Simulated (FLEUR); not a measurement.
# Collinear magnetic orders of FeSb with FLEUR, part 4 of 4

Wanted: the moments of FeSb and the energy of each order that was tried.

FLEUR MaX-R8.1; PBE; all-electron FLAPW, Dirac cores, scalar-relativistic bands.

So far, largest spin moment in the muffin-tin sphere (μB): step 2 (start 1: ferro ++) 1.64; step 5 (run 4 (antiferro q=(0,1/2,0) +-+-)) 1.84; step 6 (run 5 (antiferro +-)) 1.17; step 7 (run 6 (antiferro q=(0,0,1/2) +-+-)) 1.63.

The database entry behind the starting cell differs from later determinations by our own check (0.1 to 0.3 % short, probably kX units), so it need not match the best structure at ambient conditions.

## (9) Spin–orbit coupling, moments along [001]

Level of this step: PBE; all-electron FLAPW, Dirac cores, scalar-relativistic bands with spin-orbit coupling (FLEUR).

Spin–orbit coupling ties the spins to the lattice and lets orbital moments form.

A new self-consistent run of the start antiferro q=(0,1/2,0) +-+-, with the moments along z. The k list default-1 (kpts.xml, not shown) is a Γ-centred 10×5×8 mesh.

Input file inp.xml:

```
<?xml version="1.0" encoding="UTF-8" standalone="no"?>
<fleurInput fleurInputVersion="0.39">
   <comment>
      FeSb
   </comment>
   <calculationSetup>
      <cutoffs Kmax="3.6" Gmax="10.8" GmaxXC="10.8" numbands="284"/>
      <scfLoop itmax="90" minDistance="0.00002" maxIterBroyd="15" imix="Anderson" alpha="0.05" precondParam="0.0" spinf="2.0" sdNocoIR="T"/>
      <coreElectrons ctail="T" frcor="F" kcrel="0" coretail_lmax="0"/>
      <xcFunctional name="pbe" relativisticCorrections="F"/>
      <magnetism jspins="2"/>
      <soc l_soc="T" theta="0.0" phi="0.0" spav="F"/>
      <expertModes spex="0" secvar="F"/>
      <geometryOptimization l_f="F" forcealpha="1.0" forcemix="BFGS" epsdisp="0.00001" epsforce="0.00001"/>
      <ldaU l_linMix="F" mixParam="0.05" spinf="1.0"/>
   </calculationSetup>
   <cell>
      <bzIntegration valenceElectrons="124.0" mode="hist" fermiSmearingEnergy="0.00367493">
         <kPointListSelection listName="default-1"/>
         <xi:include xmlns:xi="http://www.w3.org/2001/XInclude" href="kpts.xml"> </xi:include>
      </bzIntegration>
      <xi:include xmlns:xi="http://www.w3.org/2001/XInclude" href="sym.xml"> </xi:include>
      <bulkLattice scale="1.0">
         <bravaisMatrix>
            <row-1>    7.6722880658759989     0.0000000000000000     0.0000000000000000</row-1>
            <row-2>   -7.6722880658759989    13.2887927405345430     0.0000000000000000</row-2>
            <row-3>    0.0000000000000000     0.0000000000000000     9.6942950191980000</row-3>
         </bravaisMatrix>
      </bulkLattice>
   </cell>
   <atomSpecies>
      <species name="Iron (Fe) 2.800" element="Fe" atomicNumber="26">
         <mtSphere radius="2.36" gridPoints="781" logIncrement="0.016"/>
         <atomicCutoffs lmax="8" lnonsphr="6"/>
         <electronConfig flipSpins="F">
            <coreConfig>(1s1/2) (2s1/2) (2p1/2) (2p3/2)</coreConfig>
            <valenceConfig>(3s1/2) (3p1/2) (3p3/2) (4s1/2) (3d3/2) (3d5/2)</valenceConfig>
            <stateOccupation state="(3d3/2)" spinUp="1.4" spinDown="1.0"/>
            <stateOccupation state="(3d5/2)" spinUp="3.0" spinDown="0.6"/>
         </electronConfig>
         <energyParameters s="4" p="4" d="3" f="4"/>
         <lo type="SCLO" l="0" n="3" eDeriv="0"/>
         <lo type="SCLO" l="1" n="3" eDeriv="0"/>
      </species>
      <species name="Iron (Fe) -2.800" element="Fe" atomicNumber="26">
         <mtSphere radius="2.36" gridPoints="781" logIncrement="0.016"/>
         <atomicCutoffs lmax="8" lnonsphr="6"/>
         <electronConfig flipSpins="F">
            <coreConfig>(1s1/2) (2s1/2) (2p1/2) (2p3/2)</coreConfig>
            <valenceConfig>(3s1/2) (3p1/2) (3p3/2) (4s1/2) (3d3/2) (3d5/2)</valenceConfig>
            <stateOccupation state="(3d3/2)" spinUp="1.0" spinDown="1.4"/>
            <stateOccupation state="(3d5/2)" spinUp="0.6" spinDown="3.0"/>
         </electronConfig>
         <energyParameters s="4" p="4" d="3" f="4"/>
         <lo type="SCLO" l="0" n="3" eDeriv="0"/>
         <lo type="SCLO" l="1" n="3" eDeriv="0"/>
      </species>
      <species name="Antimony (Sb)" element="Sb" atomicNumber="51">
         <mtSphere radius="2.56" gridPoints="847" logIncrement="0.015"/>
         <atomicCutoffs lmax="10" lnonsphr="8"/>
         <electronConfig flipSpins="F">
            <coreConfig>(1s1/2) (2s1/2) (2p1/2) (2p3/2) (3s1/2) (3p1/2) (3p3/2) (4s1/2) (3d3/2) (3d5/2) (4p1/2) (4p3/2)</coreConfig>
            <valenceConfig>(5s1/2) (4d3/2) (4d5/2) (5p1/2) (5p3/2)</valenceConfig>
            <stateOccupation state="(5p1/2)" spinUp="0.500000" spinDown="0.500000"/>
            <stateOccupation state="(5p3/2)" spinUp="1.000000" spinDown="1.000000"/>
         </electronConfig>
         <energyParameters s="5" p="5" d="5" f="4"/>
         <lo type="SCLO" l="2" n="4" eDeriv="0"/>
      </species>
   </atomSpecies>
   <atomGroups>
      <atomGroup species="Iron (Fe) 2.800">
         <relPos label="                   1">.0000000000 .0000000000 .0000000000</relPos>
         <relPos label="                   3">.0000000000 .0000000000 1.000/2.000</relPos>
         <force calculate="T" relaxXYZ="TTT"/>
      </atomGroup>
      <atomGroup species="Iron (Fe) -2.800">
         <relPos label="                   2">.0000000000 1.000/2.000 .0000000000</relPos>
         <relPos label="                   4">.0000000000 1.000/2.000 1.000/2.000</relPos>
         <force calculate="T" relaxXYZ="TTT"/>
      </atomGroup>
      <atomGroup species="Antimony (Sb)">
         <relPos label="                   5">1.000/3.000 1.000/3.000 1.000/4.000</relPos>
         <relPos label="                   8">-1.000/3.000 -1.000/3.000 -1.000/4.000</relPos>
         <force calculate="T" relaxXYZ="TTT"/>
      </atomGroup>
      <atomGroup species="Antimony (Sb)">
         <relPos label="                   6">1.000/3.000 -1.000/6.000 1.000/4.000</relPos>
         <relPos label="                   7">-1.000/3.000 1.000/6.000 -1.000/4.000</relPos>
         <force calculate="T" relaxXYZ="TTT"/>
      </atomGroup>
   </atomGroups>
   <output dos="F" band="F" slice="F">
      <bandDOS minEnergy="-.5*Htr" maxEnergy="0.5*Htr" sigma="0.015" storeEVData="T"/>
      <plotting iplot="0" polar="F">
         <plot TwoD="T" vec1="  1.0  0.0  0.0" vec2="  0.0  1.0  0.0" vec3="  0.0  0.0  1.0" zero="  0.0  0.0  0.0" file="plot"/>
      </plotting>
      <moessbauerParams electricFieldGradient="F" isomerShift="F" coreHyperfine="F" valenceHyperfine="F"/>
   </output>
</fleurInput>
```

Input file crystal.txt:

```
FeSb
&input film=F cartesian=F /
4.06000000000  0.00000000000  0.00000000000
-4.06000000000  7.03212627880  0.00000000000
0.00000000000  0.00000000000  5.13000000000
1.8897261246
1.0 1.0 1.0

8
26 0.00000000000  0.00000000000  0.00000000000 : 2.800
26 0.00000000000  0.50000000000  0.00000000000 : -2.800
26 0.00000000000  0.00000000000  0.50000000000 : 2.800
26 0.00000000000  0.50000000000  0.50000000000 : -2.800
51 0.33333333340  0.33333333340  0.25000000000
51 0.33333333335  0.83333333335  0.25000000000
51 0.66666666665  0.16666666665  0.75000000000
51 0.66666666660  0.66666666660  0.75000000000

&soc 0.0000000 0.0000000 /
&kpt div1=10 div2=5 div3=8 gamma=T /
```

Started as:

```console
$ OMP_NUM_THREADS=1 inpgen -f crystal.txt > inpgen.log  # inp.xml is then edited as shown
$ OMP_NUM_THREADS=1 mpirun -n 8 fleur_MPI > fleur.log
```

Output:

```text
[banner, memory and clock lines left out]
Welcome to FLEUR        (www.flapw.de)
      MaX-Release 8.1          (www.max-centre.eu)

 ========== k-point set info ==========
 Selected k-point list: default-1
 k-point list type: mesh
 0 x 0 x 0
 Number of k points: 136

 [... set-up left out ...]
 Iteration:     1   Distance:      17.38785288 me/bohr^3
 Iteration:     2   Distance:      13.24646147 me/bohr^3
 Iteration:     3   Distance:       9.26098232 me/bohr^3
 Iteration:     4   Distance:       6.21396068 me/bohr^3
 Iteration:     5   Distance:       3.08178152 me/bohr^3
 Iteration:     6   Distance:       1.64246305 me/bohr^3
 Iteration:     7   Distance:       1.59530633 me/bohr^3
 Iteration:     8   Distance:       1.22246264 me/bohr^3
 Iteration:     9   Distance:       1.11205253 me/bohr^3
 Iteration:    10   Distance:       0.34145049 me/bohr^3
 Iteration:    11   Distance:       0.41473042 me/bohr^3
 Iteration:    12   Distance:       0.39690686 me/bohr^3
 Iteration:    13   Distance:       0.14042319 me/bohr^3
 Iteration:    14   Distance:       0.09211812 me/bohr^3
[... lines left out ...]
 Iteration:    24   Distance:       0.00060537 me/bohr^3
 Iteration:    25   Distance:       0.00026142 me/bohr^3
 Iteration:    26   Distance:       0.00022646 me/bohr^3
 Iteration:    27   Distance:       0.00010703 me/bohr^3
 Iteration:    28   Distance:       0.00011028 me/bohr^3
 Iteration:    29   Distance:       0.00002024 me/bohr^3
 Iteration:    30   Distance:       0.00001862 me/bohr^3

 ********************************************************************
 Run finished successfully
 Stop message:
   all done
 ********************************************************************

--- out.xml (last complete iteration) ---
<iteration numberForCurrentRun="   30" overallNumber="   30">
         [... left out ...]
         <bandgap value="0.0000000064" units="eV"/>
         <sumValenceSingleParticleEnergies value="-79.1520855197" units="Htr"/>
         <FermiEnergy value="0.3402036368" units="Htr"/>
         [... left out ...]
         <magneticMomentsInMTSpheres units="muBohr">
            <globalMagMoment atomType="1" vec="0.00000   0.00000   1.84087"/>
            <globalMagMoment atomType="2" vec="0.00000   0.00000  -1.84087"/>
            <globalMagMoment atomType="3" vec="0.00000   0.00000   0.02607"/>
            <globalMagMoment atomType="4" vec="0.00000   0.00000  -0.02607"/>
         </magneticMomentsInMTSpheres>
         <orbitalMomentsInMTSpheres units="muBohr">
            <globalMagMoment atomType="1" vec="0.00000   0.00000   0.09421"/>
            <globalMagMoment atomType="2" vec="0.00000   0.00000  -0.09421"/>
            <globalMagMoment atomType="3" vec="0.00000   0.00000   0.00077"/>
            <globalMagMoment atomType="4" vec="0.00000   0.00000  -0.00077"/>
         </orbitalMomentsInMTSpheres>
         [... left out ...]
         <totalEnergy value="   -31025.7855985028" units="Htr">
            <sumOfEigenvalues value="   -18625.7938536181">
               <coreElectrons value="-18546.6417680985"/>
               <valenceElectrons value="-79.1520855197"/>
            </sumOfEigenvalues>
         [... left out ...]
            <freeEnergy value="-31025.7947783663"/>
            <extrapolationTo0K value="-31025.7901884345"/>
         </totalEnergy>
         <densityConvergence units="me/bohr^3">
            <chargeDensity spin="1" distance="0.0000125808"/>
            <chargeDensity spin="2" distance="0.0000131932"/>
            <overallChargeDensity distance="0.0000186188"/>
            <spinDensity distance="0.0000178329"/>
         </densityConvergence>
      </iteration>
```

Elapsed: 30 min, on 8 MPI ranks of Intel Xeon 6975P-C (Granite Rapids), shared host; peak memory 3.8 GiB; 4 h of CPU time.

Spin moment in the muffin-tin sphere by atom:

```
atom  spin moment in the muffin-tin sphere (μB)
 Fe1                                       1.84
 Fe2                                      -1.84
 Fe3                                       1.84
 Fe4                                      -1.84
 Sb5                                       0.03
 Sb6                                      -0.03
 Sb7                                      -0.03
 Sb8                                       0.03
```

This step gave:

```
free energy                                                       : -844254.8853 eV
program's band gap on this mesh (in a metal only a level spacing) : 6.40e-9 eV
magnetization                                                     : 0 μB
final state                                                       : antiferromagnetic
orbital moment along the spin                                     : 0.09421 μB
```

Orbital moment in the sphere, along the spin axis by atom:

```
atom  orbital moment in the sphere, along the spin axis (μB)
 Fe1                                                  0.0942
 Fe2                                                 -0.0942
 Fe3                                                  0.0942
 Fe4                                                 -0.0942
 Sb5                                                  0.0008
 Sb6                                                 -0.0008
 Sb7                                                 -0.0008
 Sb8                                                  0.0008
```

## (10) Summary of results

* lowest state found: antiferromagnetic (typed antiferro q=(0,1/2,0) +-+-)
* largest site spin moment: 1.84 μB
* next finished state: ferromagnetic, with opposed induced moments, 47.2 meV a seeded atom higher
* orbital moment on the atom of largest spin, along its spin (spin–orbit run): 0.0942 μB

What this shows: The lowest state found is antiferromagnetic, reached from the start antiferro q=(0,1/2,0) +-+-, with moments up to 1.84 μB. The next finished state costs 47 meV a seeded atom. 2 starts gave no converged result and are missing from the ranking; a lower order may hide there. The orbital moment is parallel to the spin. Only 6 starts were tried; other patterns of signs, canted and longer-period orders were not.

[Logs and program files are shortened in this print: banners, set-up blocks, solver, clock and traceback lines can be left out without a mark of their own.]

[Logs are printed without paths, hosts, clocks, repeated set-up lines and the standing remarks that a program may print on its own settings, such as how far it seeks lower states.]

[Hosts, paths, dates, database ids (printed as entryN), source tags and the programs' standing remarks are cut or masked in the printed files.]

[Where a cell is said to come from a database of computed structures, the database is the Materials Project.]
